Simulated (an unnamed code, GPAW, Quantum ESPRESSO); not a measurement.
# Angle-resolved view of bilayer GaSe, part 3 of 7

Aim: the bands that angle-resolved photoemission would see on bilayer GaSe, and the vacuum level.

From the literature, measured:
- Band energy, valence band maximum against Fermi level, 2 tetralayers: -1.8 eV (ARPES, 60 eV photons; MBE grown on bilayer graphene; 300 K; relative to Fermi level, so depends on doping and band alignment with the graphene substrate). “Tunable Quasiparticle Band Gap in Few Layer GaSe/graphene Van der Waals Heterostructures”, 2017, arxiv:1707.01288.

unnamed code, Quantum ESPRESSO 7.5 and GPAW 26.7.0; DFT, PBE, plane-wave PAW, default files, scalar-relativistic (the session's first sound run).

So far, gap on the k-mesh (eV): step 2 (the crystal that the slab is cut from) 1.21.

## Step 4: Layer-resolved bands, DOS and potential (continued)

Regions along c: top from 17.9 to 24.3 Å, middle from 11.5 to 16.3 Å.

States with weight above 0.08 nearest the zero at K of the zone, within the window kept, -7.1 to 5.1 eV (levels that the program groups as degenerate share a row):

```csv
E (eV),"weight, total","weight, top","weight, middle"
-4.25,1.00,0.14,0.53
-4.12,1.00,0.29,0.28
-3.83,1.00,0.36,0.24
-3.70,1.00,0.21,0.45
-2.52,2.00,0.38,0.73
-1.98,2.00,0.67,0.34
-1.64,2.00,0.46,0.68
2.03,1.00,0.22,0.22
2.35,1.00,0.28,0.15
3.02,2.00,0.49,0.56
```

States with weight above 0.08 nearest the zero at Γ of the zone, within the window kept, -7.1 to 5.1 eV (levels that the program groups as degenerate share a row):

```csv
E (eV),"weight, total","weight, top","weight, middle"
-0.86,2.00,0.14,1.47
-0.84,1.00,0.24,0.31
-0.77,2.00,0.57,0.72
-0.69,2.00,0.85,0.26
-0.64,2.00,0.43,0.99
-0.05,1.00,0.28,0.29
1.69,1.00,0.27,0.34
2.24,1.00,0.27,0.30
2.80,1.00,0.17,0.49
2.85,1.00,0.27,0.34
```

States with weight above 0.08 nearest the zero at M of the zone, within the window kept, -7.1 to 5.1 eV (levels that the program groups as degenerate share a row):

```csv
E (eV),"weight, total","weight, top","weight, middle"
-2.22,1.00,0.31,0.27
-2.11,1.00,0.30,0.30
-1.96,1.00,0.11,0.51
-1.95,1.00,0.39,0.20
-1.85,1.00,0.20,0.49
-1.80,1.00,0.34,0.14
-1.53,1.00,0.26,0.25
1.74,1.00,0.21,0.42
1.92,1.00,0.24,0.24
2.19,1.00,0.24,0.33
```

The largest force component on a free atom is 0.083 eV/Å. The relaxation held a dispersion term that this run leaves out, so the two needn't agree; the term doesn't enter the levels.

## Step 5: With PBEsol

This step: DFT, PBEsol, plane-wave PAW, default files, scalar-relativistic (unnamed code).

The run is repeated with PBEsol on the same cell, to see how much the levels hang on the functional.

Input file input.yaml:

```yaml
crystal:
  lattice:
    - [3.742, 0.0, 0.0]
    - [-1.871, 3.240667061, 0.0]
    - [0.0, 0.0, 27.7352]
  atoms:
    - { symbol: Se, position: [0.3333333333, 0.6666666667, 0.731311617] }
    - { symbol: Ga, position: [0.6666666667, 0.3333333333, 0.6882273357] }
    - { symbol: Ga, position: [0.6666666667, 0.3333333333, 0.600159644] }
    - { symbol: Se, position: [0.3333333333, 0.6666666667, 0.5571945899] }
    - { symbol: Se, position: [0.6666666667, 0.3333333333, 0.4428054101] }
    - { symbol: Ga, position: [0.3333333333, 0.6666666667, 0.399840356] }
    - { symbol: Ga, position: [0.3333333333, 0.6666666667, 0.3117726643] }
    - { symbol: Se, position: [0.6666666667, 0.3333333333, 0.268688383] }
kpoints:
  mp_grid: { grid: [12, 12, 1] }
scf:
  occupations: { method: fermi_dirac, width: 0.02 }
  n_extra_bands: 12
hamiltonian:
  xc: pbesol
  pseudopotentials: { kind: paw }
output:
  forces: true
  write_potential: true
  volumetric_format: []
  eigenstates:
    kpoints:
      - [0.33333333, 0.33333333, 0.0]
      - [0.31666667, 0.31666667, 0.0]
      - [0.3, 0.3, 0.0]
      - [0.28333333, 0.28333333, 0.0]
      - [0.26666667, 0.26666667, 0.0]
      - [0.25, 0.25, 0.0]
      # [... 40 more points ...]
      - [0.36666667, 0.26666667, 0.0]
      - [0.35, 0.3, 0.0]
    e_range: [-8.0, 6.0]
    unfold:
      supercell_matrix: [[1, 0, 0], [0, 1, 0], [0, 0, 1]]
      layers:
        axis: 3
        edges: [0.124467, 0.355806, 0.412881, 0.587119, 0.644193, 0.875533]
```

On the command line:

```bash
$ dft run input.yaml --threads 8 --pin off --max-ram 22528MiB --backend cpu --events-out ev --progress --plain --runs-dir out
```

Numbers of over 12 decimals in the logs are rounded to 6 here.

Log:

```text
[...]
Crystal: 8 atoms, lattice volume = 336.333 Å³
Basis set: ecut = 420 eV, 6597 PW (Γ), exchange–correlation on 54×54×384 points (8 copies of the dense FFT grid, shifted against one another)
Bands: 70, of which v1, the nominal top of the filled ones, is band 58 counted from 1 (57 counted from 0)
Symmetry: 12 space group operations
[...]
k-points: 19 of 144
[...]
SCF iter   1: F=—  HF=-36674.060777 eV  |F-HF|=—  |Δ(HF+E_count)|=         —  Δρ=2.50e-3  dr2=5.55e-2  ethr=1.77e-3  ⟨swp⟩=6.8  Hψ=5407  notcnv=0  defer=5
[...]
SCF iter   8: F=-36674.050458 eV  HF=-36674.050458 eV  |F-HF|=5.46e-8  |Δ(HF+E_count)|=   4.94e-7  Δρ=3.46e-6  dr2=2.99e-8  ethr=8.62e-11  ⟨swp⟩=16.3  Hψ=10677  notcnv=0
SCF 1 converged in 8 iterations: F = -36674.050458 eV  dr2 = 2.99e-8
[...]
WARN: The input density's exchange-correlation potential varies sharply where the density is thin. Do not read a vacuum level from v_tot or v_xc, or from such a field of the output density. On a cell that repeats whose density bears no net charge and no dipole along the vacuum's axis use v_es (v_loc + v_h of the components); under efield.dipole_correction with no amplitude use v_es + v_field, which holds any external [...]
SCF converged after 8 iterations
Free energy (F): -36674.050458 eV
[...]
Internal energy: -36674.050458 eV  (E = F + TS)
E sigma→0 (E₀):  -36674.050458 eV
Fermi energy:    2.450651 eV
[...]
--- Forces (eV/Å), atoms counted from 1 ---
  atom   1  Se    -0.00000000    -0.00000000    -0.17717871
  atom   2  Ga     0.00000000     0.00000000     0.09668329
  atom   3  Ga    -0.00000000     0.00000000    -0.04476802
  atom   4  Se     0.00000000    -0.00000000     0.17571574
  atom   5  Se    -0.00000000     0.00000000    -0.17571574
  atom   6  Ga     0.00000000    -0.00000000     0.04476802
  atom   7  Ga     0.00000000    -0.00000000    -0.09668329
  atom   8  Se     0.00000000     0.00000000     0.17717871
  max |Σ_I F_I| component: 5.55e-17 eV/Å
--- Band table (eV; the first three rows and the last of 19) ---
  k-point 0: bands = [... 54 lower, 0.9305, 0.9818, 0.9818, 1.5751, 3.2361, 3.8006, 4.3262, 4.3749, ... 8 higher]
  k-point 1: bands = [... 54 lower, 0.8184, 0.8775, 0.9994, 1.6278, 3.7648, 4.1847, 4.7707, 4.8327, ... 8 higher]
  k-point 2: bands = [... 54 lower, 0.5410, 0.6143, 1.0527, 1.5484, 4.3979, 4.5415, 4.6274, 4.8266, ... 8 higher]
  k-point 18: bands = [... 54 lower, -0.3727, -0.3727, -0.0225, -0.0225, 3.5716, 3.8959, 4.6136, 4.6136, ... 8 higher]
```

Elapsed: 18 s, on 8 threads of Arm Neoverse N1, shared host; peak memory 1.5 GiB; 2.4 min of CPU time.

Numbers from this step:

* free energy: -36674.0505 eV
* Fermi energy: 2.451 eV
* gap on the k-mesh: 1.608 eV
* ionisation potential, upper face: 5.522 eV
* upper vacuum level less the lowest empty level (Kohn–Sham affinity): 3.914 eV
* ionisation potential, lower face: 5.522 eV

A(k,E), total over k along the path and E. Zero: valence-band maximum.

Ten even steps from '_' (0.1 eV⁻¹) to '@' (12.4 eV⁻¹), each cell a mean:
```
......::==++--::::----::..::----::..__________________::....
__....______::--------::::::::--++**++==::::::::::::--....__
::::..............__::======--::..__..--==--::::::--::::::::
____............::--..____________________..::::::..________
........::--====--::::..__..::::::..____________________....
....::--::..______......::::..::::----::..________::--::....
::....________________........______..::----------::......::
________________________..__________________....____________
____________________________________________________________
____________________________________________________________
____________..........................______________________
________..::..__..--++@@@@@@**==::....::..__________________
..::::::______::==--==..__..==::--==--::::::::........::....
--::::....::====::--..________--::..::--==++**##**----------
::::..__::==--..::______________::..............::==--::::::
____::====::..::__________________::..______........::::____
::::--::......__..................__..::::..........::--::::
::..__________::..______________..::..__________________..::
__________....______________________....____________________
______..::______________________________::..________________
::::..______......______________......____..::::::::::::::::
..::::::::....__........................::::________........
```
Columns: k along the path (Å⁻¹) from 0 to 2.65; rows upwards: E (eV) from -6.88 to 5.79.

Peaks of A(k,E) at the labelled points: for each region the eleven nearest the zero at most, each over 6 % of that point's highest, and the highest may be left out; weight and spread sum the levels within three half widths or 0.3 eV, so near peaks share levels. Peaks of the spectral function, the first 40 of 96 rows:

```csv
point,weight on,E (eV),A (1/eV),weight near the peak,rms spread of levels (eV)
K,total,-4.28,5.435,2,0.065
K,total,-4.18,5.587,2,0.065
K,total,-3.86,5.582,2,0.066
K,total,-3.76,5.444,2,0.066
K,total,-2.54,8.232,2,0
K,total,-2,8.553,2,0
K,total,-1.66,8.406,2,0
K,total,1.94,4.283,1,0
K,total,2.26,4.328,1,0
K,total,2.98,8.075,2,0
K,total,4.3,8.121,2,0
K,top,-4.16,1.48,0.797,0.171
K,top,-3.88,1.737,0.853,0.168
K,top,-2.54,1.618,0.386,0
K,top,-2,2.765,0.662,0
K,top,-1.66,1.953,0.455,0
K,top,1.94,0.939,0.215,0
K,top,2.26,1.176,0.276,0
K,top,2.98,1.991,0.493,0
K,top,4.3,2.066,0.508,0
K,top,4.7,1.151,0.266,0
K,top,5.44,1.009,0.245,0
K,middle,-4.28,2.455,0.796,0.062
K,middle,-3.76,2.192,0.703,0.062
K,middle,-2.54,2.953,0.726,0
K,middle,-2,1.571,0.343,0
K,middle,-1.66,2.779,0.677,0
K,middle,1.94,0.93,0.22,0
K,middle,2.26,0.688,0.152,0
K,middle,2.98,2.259,0.562,0
K,middle,4.3,1.556,0.378,0
K,middle,4.7,1.227,0.289,0
K,middle,5.44,0.912,0.219,0
Γ,total,-4.1,4.089,1,0
Γ,total,-3.52,4.051,1,0
Γ,total,-0.7,20.11,9,0.086
Γ,total,-0.06,4.481,1,0
Γ,total,1.6,4.15,1,0
Γ,total,2.18,4.227,1,0
Γ,total,2.72,7.453,2,0.024
```

From the valence-band maximum. Table of planar mean, electrostatic potential by z:

z (Å), planar mean, electrostatic potential (eV) and a bar from the least value:
```
        0       5.52 ##############################
        1       5.52 ##############################
        2       5.52 ##############################
        3       5.52 ##############################
        4       5.52 ##############################
        5       5.49 ##############################
        6       4.93 ############################
        7      -1.67 ###########
        8      -5.99 
        9      -2.90 ########
       10       2.47 ######################
       11      -4.09 #####
       12      -4.61 ####
       13       0.33 #################
       14       4.75 ############################
       15      -1.70 ###########
       16      -6.07 
       17      -2.91 ########
       18       2.45 ######################
       19      -4.06 #####
       20      -4.58 ####
       21       0.37 #################
       22       5.26 #############################
       23       5.51 ##############################
       24       5.52 ##############################
       25       5.52 ##############################
       26       5.52 ##############################
       27       5.52 ##############################
```

Levels are drawn here with a half width of 0.08 eV, so heights of A(k,E) don't compare between steps with other widths.

Side by side:

```csv
quantity,this run,base run,difference
"ionisation potential, upper face (eV)",5.5218,5.493,0.0288
upper vacuum level less the lowest empty level (Kohn–Sham affinity) (eV),3.9136,3.8067,0.107
gap on the k-mesh (eV),1.6083,1.6862,-0.0780
```

The two runs differ clearly in the gap on the k-mesh: 1.61 eV against 1.69 eV.

## Step 6: With spin–orbit coupling

This step: DFT, PBE, plane-wave PAW, default files, with spin-orbit coupling (unnamed code).

Spin–orbit coupling splits and shifts levels of heavy atoms, so the bands are solved again with spinors.

Input file input.yaml:

```yaml
crystal:
  lattice:
    - [3.742, 0.0, 0.0]
    - [-1.871, 3.240667061, 0.0]
    - [0.0, 0.0, 27.7352]
  atoms:
    - { symbol: Se, position: [0.3333333333, 0.6666666667, 0.731311617] }
    - { symbol: Ga, position: [0.6666666667, 0.3333333333, 0.6882273357] }
    - { symbol: Ga, position: [0.6666666667, 0.3333333333, 0.600159644] }
    - { symbol: Se, position: [0.3333333333, 0.6666666667, 0.5571945899] }
    - { symbol: Se, position: [0.6666666667, 0.3333333333, 0.4428054101] }
    - { symbol: Ga, position: [0.3333333333, 0.6666666667, 0.399840356] }
    - { symbol: Ga, position: [0.3333333333, 0.6666666667, 0.3117726643] }
    - { symbol: Se, position: [0.6666666667, 0.3333333333, 0.268688383] }
kpoints:
  mp_grid: { grid: [12, 12, 1] }
  band_path:
    path:
      - [0.3333333333333, 0.3333333333333, 0.0]
      - [0.0, 0.0, 0.0]
      - [0.5, 0.0, 0.0]
      - [0.3333333333333, 0.3333333333333, 0.0]
    npoints: 20
scf:
  occupations: { method: fermi_dirac, width: 0.02 }
  n_extra_bands: 24
hamiltonian:
  xc: pbe
  pseudopotentials: { kind: paw_fr }
output:
  forces: true
  write_potential: true
  volumetric_format: []
  fatbands: true
magnetization:
  noncollinear: true
  spin_orbit: true
```

Log:

```text
[...]
non-collinear run that drives no moment, with spin-orbit: no starting moment large enough to seed its density (crystal.atoms[].spin), no starting occupations that ask for one, no magnetisation constraint and no magnetic field, so the semilocal B_xc is pinned to zero
Crystal: 8 atoms, lattice volume = 336.333 Å³
Basis set: ecut = 420 eV, 6597 PW (Γ), exchange–correlation on 54×54×384 points (8 copies of the dense FFT grid, shifted against one another)
Bands: 140, of which v1, the nominal top of the filled ones, is band 116 counted from 1 (115 counted from 0)
Symmetry: 12 space group operations + 12 with time reversal
[...]
k-points: 19 of 144
Projection manifold: j_resolved (fully-relativistic pseudo-atomic orbitals)
[...]
SCF iter   1: F=—  HF=-37014.495405 eV  |F-HF|=—  |Δ(HF+E_count)|=         —  Δρ=2.50e-2  dr2=2.18e0  dr2_m=0.00e0 (ungated)  ethr=1.88e-3  |M|=0.00e0 ∫|m|=0.00e0 μB  |m|>n=0.0e0 m-floor=0.0e0 τ_xc=0.0e0  β_m=0.30  ⟨swp⟩=2.5  Hψ=8010  notcnv=0
[...]
spin=Noncollinear: Resta preconditioning applied to the charge; magnetization (m_x, m_y, m_z) channels mix plain (no charge-response kernel on spin).
SCF iter   2: F=—  HF=-37014.152048 eV  |F-HF|=—  |Δ(HF+E_count)|=   3.43e-1  Δρ=1.76e-2  dr2=9.34e-1  dr2_m=0.00e0 (ungated)  ethr=1.88e-3  |M|=0.00e0 ∫|m|=0.00e0 μB  |m|>n=0.0e0 m-floor=0.0e0 τ_xc=0.0e0  β_m=0.54  ⟨swp⟩=2.0  Hψ=1558  notcnv=0
[...]
SCF iter  10: F=-37014.014929 eV  HF=-37014.014929 eV  |F-HF|=5.11e-8  |Δ(HF+E_count)|=   2.18e-7  Δρ=4.29e-6  dr2=4.79e-8  dr2_m=0.00e0 (ungated)  ethr=8.62e-11  |M|=0.00e0 ∫|m|=0.00e0 μB  |m|>n=0.0e0 m-floor=0.0e0 τ_xc=0.0e0  ⟨swp⟩=16.5  Hψ=11368  notcnv=0
SCF 1 converged in 10 iterations: F = -37014.014929 eV  dr2 = 4.79e-8
[...]
SCF converged after 10 iterations
Magnetization: |M| = 0.0000 μB,  M = (+0.0000, +0.0000, +0.0000) μB
Absolute magnetization: 0.0000 μB (∫|m|)
  site 0: m = (+0.0000, +0.0000, +0.0000) μB, |m| = 0.0000 μB  (R = 1.02 Å)
  site 1: m = (+0.0000, +0.0000, +0.0000) μB, |m| = 0.0000 μB  (R = 1.01 Å)
  site 2: m = (+0.0000, +0.0000, +0.0000) μB, |m| = 0.0000 μB  (R = 1.01 Å)
  site 3: m = (+0.0000, +0.0000, +0.0000) μB, |m| = 0.0000 μB  (R = 1.02 Å)
  site 4: m = (+0.0000, +0.0000, +0.0000) μB, |m| = 0.0000 μB  (R = 1.02 Å)
  site 5: m = (+0.0000, +0.0000, +0.0000) μB, |m| = 0.0000 μB  (R = 1.01 Å)
  site 6: m = (+0.0000, +0.0000, +0.0000) μB, |m| = 0.0000 μB  (R = 1.01 Å)
  site 7: m = (+0.0000, +0.0000, +0.0000) μB, |m| = 0.0000 μB  (R = 1.02 Å)
Free energy (F): -37014.014929 eV
[...]
Internal energy: -37014.014929 eV  (E = F + TS)
E sigma→0 (E₀):  -37014.014929 eV
Fermi energy:    2.581457 eV
[...]
--- Forces (eV/Å), atoms counted from 1 ---
  atom   1  Se    -0.00000000    -0.00000000     0.08443670
  atom   2  Ga     0.00000000     0.00000000     0.07293733
  atom   3  Ga     0.00000000     0.00000000    -0.00591812
  atom   4  Se    -0.00000000    -0.00000000     0.01678702
  atom   5  Se     0.00000000     0.00000000    -0.01678702
  atom   6  Ga     0.00000000    -0.00000000     0.00591812
  atom   7  Ga    -0.00000000    -0.00000000    -0.07293733
  atom   8  Se    -0.00000000     0.00000000    -0.08443670
  max |Σ_I F_I| component: 2.31e-18 eV/Å
--- Band table (eV; the first three rows and the last of 19) ---
  k-point 0: bands = [... 112 lower, 1.2075, 1.2075, 1.6979, 1.6979, 3.3972, 3.3972, 3.9486, 3.9486, ... 20 higher]
  k-point 1: bands = [... 112 lower, 1.1484, 1.1484, 1.7318, 1.7318, 3.9112, 3.9112, 4.3198, 4.3198, ... 20 higher]
  k-point 2: bands = [... 112 lower, 1.1662, 1.1662, 1.6417, 1.6417, 4.5331, 4.5331, 4.6676, 4.6676, ... 20 higher]
  k-point 18: bands = [... 112 lower, 0.0532, 0.0532, 0.0898, 0.0898, 3.7410, 3.7410, 4.0584, 4.0584, ... 20 higher]
```

It took 6.5 min on 8 threads; peak memory 6 GiB; 52 min of CPU time.

This step gave:

* free energy: -37014.0149 eV
* Fermi energy: 2.581 eV
* gap on the k-mesh: 1.665 eV
* gap on the path: 1.665 eV
* least direct gap on the path: 1.699 eV
* valence top on path: 1.00e-4 eV
* ionisation potential, upper face: 5.468 eV
* upper vacuum level less the lowest empty level (Kohn–Sham affinity): 3.802 eV
* ionisation potential, lower face: 5.468 eV

Electronic bands along the path, in eV, zero at the valence-band maximum; v1 is the highest filled band, c1 the lowest empty one:

```csv
point,v4,v3,v2,v1,c1,c2,c3,c4
K,-1.68,-1.68,-1.64,-1.64,2.01,2.01,2.33,2.33
halfway,-0.64,-0.64,-0.53,-0.53,3.03,3.03,3.13,3.13
Γ,-0.52,-0.52,-0.03,-0.03,1.67,1.67,2.22,2.22
halfway,-0.62,-0.62,-0.40,-0.40,2.38,2.38,2.62,2.62
M,-1.76,-1.76,-1.53,-1.53,1.71,1.71,1.89,1.89
halfway,-1.68,-1.68,-1.54,-1.54,2.40,2.40,2.49,2.49
K,-1.68,-1.68,-1.64,-1.64,2.01,2.01,2.33,2.33
```

The two runs compared:

```csv
quantity,this run,base run,difference
"ionisation potential, upper face (eV)",5.4677,5.493,-0.0253
upper vacuum level less the lowest empty level (Kohn–Sham affinity) (eV),3.8023,3.8067,-0.00440
gap on the k-mesh (eV),1.6654,1.6862,-0.0208
```

The path shows an indirect gap of 1.67 eV (valence top between K and Γ, conduction bottom at Γ). The least direct gap is 1.70 eV.

(Continued in part 4 of 7.)

[Logs are printed without paths, hosts, clocks, repeated set-up lines and the standing remarks that a program may print on its own settings, such as how far it seeks lower states.]

[Hosts, paths, dates, database ids (printed as entryN), source tags and the programs' standing remarks are cut or masked in the printed files.]

[Maps of the electrostatic potential energy from the unnamed code leave out the sawtooth potential of an applied field or a dipole correction, so their vacuum need not be flat; work functions include it.]
